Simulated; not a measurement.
# A Hubbard U under G0W0: GaCuSe2 (I-42d), part 2 of 2

How do the start's gap and the G0W0 gap of GaCuSe2 (I-42d) follow the U on Cu d?

G0W0 on a series of starts, plane waves, PAW. Known limits of the many-body steps: not at the basis limit; mesh may overstate the screening; d shell near the gap, gap tends to lie low; no spin-orbit coupling; coarse k mesh.

So far. Step 2 (Start PBE): The gap on the mesh goes from 0.23 eV to 0.69 eV, a correction of +0.46 eV. Between the two edge states, bare exchange in place of the xc potential would open the gap by 8.64 eV, and correlation takes back 8.18 eV. Step 3 (Start PBE+U(Cu-d,5)): Against the run with 4×4×4 mesh, 726 empty bands, screening to 150 eV, PAW set soft_1 files on PBE, the gap moves by +0.53 eV, while the start moved by +0.51 eV.

In doubt: one-shot GW on d or f shells is unsure, so the values of those runs are not to be relied on.

### 4. Start PBE+U(Cu-d,8)

Level of this step: G0W0 on PBE+U, plane waves, PAW; PAW set soft_1.

Input file input.yaml:

```yaml
crystal:
  lattice:
    - [-2.80955, 2.80955, 5.513]
    - [2.80955, -2.80955, 5.513]
    - [2.80955, 2.80955, -5.513]
  atoms:
    - { symbol: Ga, position: [0.5, 0.5, 0.0] }
    - { symbol: Ga, position: [0.25, 0.75, 0.5] }
    - { symbol: Cu, position: [0.0, 0.0, 0.0] }
    - { symbol: Cu, position: [0.75, 0.25, 0.5] }
    - { symbol: Se, position: [0.375, 0.37562, 0.50062] }
    - { symbol: Se, position: [0.62438, 0.125, 0.99938] }
    - { symbol: Se, position: [0.875, 0.87438, 0.49938] }
    - { symbol: Se, position: [0.12562, 0.625, 0.00062] }
kpoints:
  mp_grid: { grid: [4, 4, 4] }
hamiltonian:
  xc: pbe
  hubbard:
    projectors: ortho-atomic
    sites: [{ species: Cu, l: d, u_eff: 8.0 }]
  pseudopotentials: { kind: paw, paw: { folder: soft_1 } }
scf:
  occupations: { method: fixed }
gw:
  n_empty_bands: 726
  ecut_chi: 150.0
  qp_bands: [v2, c2]
  qp_kpoints: band_edges
  screening: { model: contour_deformation }
```

The run is started by

```
$ dft run input.yaml --threads 2 --pin off --max-ram 73728MiB --backend cuda --events-out ev --progress --plain --runs-dir out --devices 1 --max-vram 13GiB
```

Numbers of over 12 decimals in the logs are rounded to 6 here.

The program printed:

```text
GPUs: using 1 of 1 available (devices: 1).
[...]
GPU FFT provider: cuFFT
GPU libraries: cuBLAS 13.8.2, cuFFT 12.4.0, cuSOLVER 12.3.4
Crystal: 8 atoms, lattice volume = 174.069 Å³
Basis set: ecut = 420 eV, 3451 PW (Γ)
Bands: 77, of which v1, the nominal top of the filled ones, is band 64 counted from 1 (63 counted from 0)
Symmetry: 8 space group operations
[...]
k-points: 13 of 64 (time reversal used)
[...]
1    66     10.6992   -10.5071    -3.8091   -14.5526  0.7700    10.9374    10.9356  root
[...]
12    63      6.7105   -22.0693     2.7525   -18.9112  0.7421     6.2982     6.3051  root
    12    64      6.7105   -22.0693     2.7525   -18.9112  0.7421     6.2982     6.3051  root
    12    65     10.3009   -11.7266    -3.5765   -15.5779  0.7687    10.5781    10.5756  root
    12    66     10.3009   -11.7266    -3.5765   -15.5779  0.7687    10.5781    10.5756  root
[key lines of the parts left out:]
SCF converged after 12 iterations
Free energy (F): -42695.581451 eV
Fermi energy:    7.853635 eV
```

Wall time 100 s (1 × NVIDIA H100 80GB HBM3 (shared by 6 runs) with 2 threads of AMD EPYC 7R13 (Zen 3), shared host); peak memory 3.3 GiB; 2 min of CPU time.

Numbers from this step:

```yaml
bands_summed: 790
rpa_eps_infinity_on_this_mesh_eigenvalues: 9.728, 9.728, 10.77
plane_waves_in_the_screening_matrix: 727
g0w0_gap_on_the_mesh: 1.489 eV
k_of_the_valence_top: 0, 0, 0
k_of_the_conduction_bottom: 0, 0, 0
starting_gap_on_the_mesh: 0.9275 eV
least_direct_g0w0_gap_on_the_computed_points: 1.489 eV
```

Against the run with 4×4×4 mesh, 726 empty bands, screening to 150 eV, PAW set soft_1 files on PBE+U(Cu-d,5), the gap moves by +0.26 eV, while the start moved by +0.18 eV.

### 5. Start PBE+U(Cu-d,10)

Edit input.yaml of step 4 so:

```diff
@@ -20,3 +20,3 @@
     projectors: ortho-atomic
-    sites: [{ species: Cu, l: d, u_eff: 8.0 }]
+    sites: [{ species: Cu, l: d, u_eff: 10.0 }]
   pseudopotentials: { kind: paw, paw: { folder: soft_1 } }
```

The program printed:

```text
GPUs: using 1 of 1 available (devices: 1).
[...]
GPU FFT provider: cuFFT
GPU libraries: cuBLAS 13.8.2, cuFFT 12.4.0, cuSOLVER 12.3.4
Crystal: 8 atoms, lattice volume = 174.069 Å³
Basis set: ecut = 420 eV, 3451 PW (Γ)
Bands: 77, of which v1, the nominal top of the filled ones, is band 64 counted from 1 (63 counted from 0)
Symmetry: 8 space group operations
[...]
k-points: 13 of 64 (time reversal used)
[...]
1    66     10.6887   -10.3427    -3.8362   -14.4273  0.7740    10.9387    10.9370  root
[...]
12    63      6.6274   -20.8151     2.4995   -17.8332  0.7482     6.1363     6.1449  root
    12    64      6.6274   -20.8151     2.4995   -17.8332  0.7482     6.1363     6.1449  root
    12    65     10.2830   -11.4799    -3.6220   -15.3889  0.7729    10.5723    10.5700  root
    12    66     10.2830   -11.4799    -3.6220   -15.3889  0.7729    10.5723    10.5700  root
[key lines of the parts left out:]
SCF converged after 11 iterations
Free energy (F): -42695.429665 eV
Fermi energy:    7.769104 eV
```

The job ended after 2.7 min (1 × NVIDIA H100 80GB HBM3 (shared by 6 runs) with 2 threads; peak memory 3.2 GiB).

Numbers from this step:

```
bands summed                                 : 790
RPA ε∞ on this mesh (eigenvalues)            : 9.136, 9.136, 9.955
plane waves in the screening matrix          : 727
G0W0 gap on the mesh                         : 1.632 eV
k of the valence top                         : 0, 0, 0
k of the conduction bottom                   : 0, 0, 0
starting gap on the mesh                     : 1.015 eV
least direct G0W0 gap on the computed points : 1.632 eV
```

Against the run with 4×4×4 mesh, 726 empty bands, screening to 150 eV, PAW set soft_1 files on PBE+U(Cu-d,8), the gap moves by +0.14 eV, while the start moved by +0.09 eV.

### 6. The series

All with 4×4×4 mesh, 726 empty bands, screening to 150 eV, PAW set soft_1 files. Times are wall times on 1 × NVIDIA H100 80GB HBM3 (shared by 6 runs) with 2 threads of AMD EPYC 7R13 (Zen 3), shared host, good to a factor of about two.

| U on Cu d (eV) | starting gap (eV) | G0W0 gap (eV) | shift (eV) | mean RPA ε∞ | time |
| --- | --- | --- | --- | --- | --- |
| 0 | 0.23 | 0.69 | +0.46 | 75.82 | 2.2 min |
| 5 | 0.74 | 1.23 | +0.48 | 12.17 | 77 s |
| 8 | 0.93 | 1.49 | +0.56 | 10.08 | 100 s |
| 10 | 1.01 | 1.63 | +0.62 | 9.41 | 2.7 min |

### 7. Outcome

| Property | Result |
| --- | --- |
| PBE | start 0.23 eV, G0W0 0.69 eV |
| PBE+U(Cu-d,5) | start 0.74 eV, G0W0 1.23 eV |
| PBE+U(Cu-d,8) | start 0.93 eV, G0W0 1.49 eV |
| PBE+U(Cu-d,10) | start 1.01 eV, G0W0 1.63 eV |
| known limits | not at the basis limit; mesh may overstate the screening; d shell near the gap, gap tends to lie low; no spin-orbit coupling; coarse k mesh |

In words: From 0 to 10 eV the starting gap changes by +0.78 eV and the G0W0 gap by +0.94 eV, while the mean ε∞ goes from 75.82 to 9.41. The correction stays positive over the whole series, so no start here reproduces itself. Against experiment, by G0W0@PBE: the gap of 0.69 eV lies −1.01 eV from the measured 1.7 eV (transport, 2018); the gap of 0.69 eV lies −1.03 eV from the measured 1.72 eV (transport, 2018). The fundamental gap at the top of the series is 1.63 eV. These are gaps on a coarse mesh. The calculation has static nuclei and no excitons; a measured gap holds zero-point and thermal motion, which mostly lowers it. Bands and cutoff are finite, so the gap is not at the basis limit. The miss can reach some tenths of an eV and take either sign; the mesh is an error of its own. The 4×4×4 mesh is coarse for this cell (its supercell is 27 Å along the shortest edge). The RPA ε∞ on it, from the PBE start, is 45.69 and 136.09; such meshes misread the long-range screening, most where the gap is narrow. For the PBE start: The RPA ε∞ on this mesh reaches over 25; with a narrow direct gap a coarse mesh can overstate it, and the correction is then too small. A d shell, filled or nearly so, lies near the gap. One-shot GW converges very slowly in bands there, not always from below, and on a semilocal start the gap tends to come out low; starts rich in exact exchange can overshoot instead. The many-body steps are scalar-relativistic: spin-orbit coupling is not in them.

[Paths, hosts, dates, memory and timing lines, banners, echoed tables and standing remarks are left out of the program output.]

[Logs are printed without paths, hosts, clocks, repeated set-up lines and the standing remarks that a program may print on its own settings, such as how far it seeks lower states.]

[Runs of the session that timed out or met a known fault of the program may be left out.]

[Cells called generated may have been cut or substituted from an entry of the Crystallography Open Database or the Materials Project.]

[Hosts, paths, dates, database ids (printed as entryN), source tags and the programs' standing remarks are cut or masked in the printed files.]
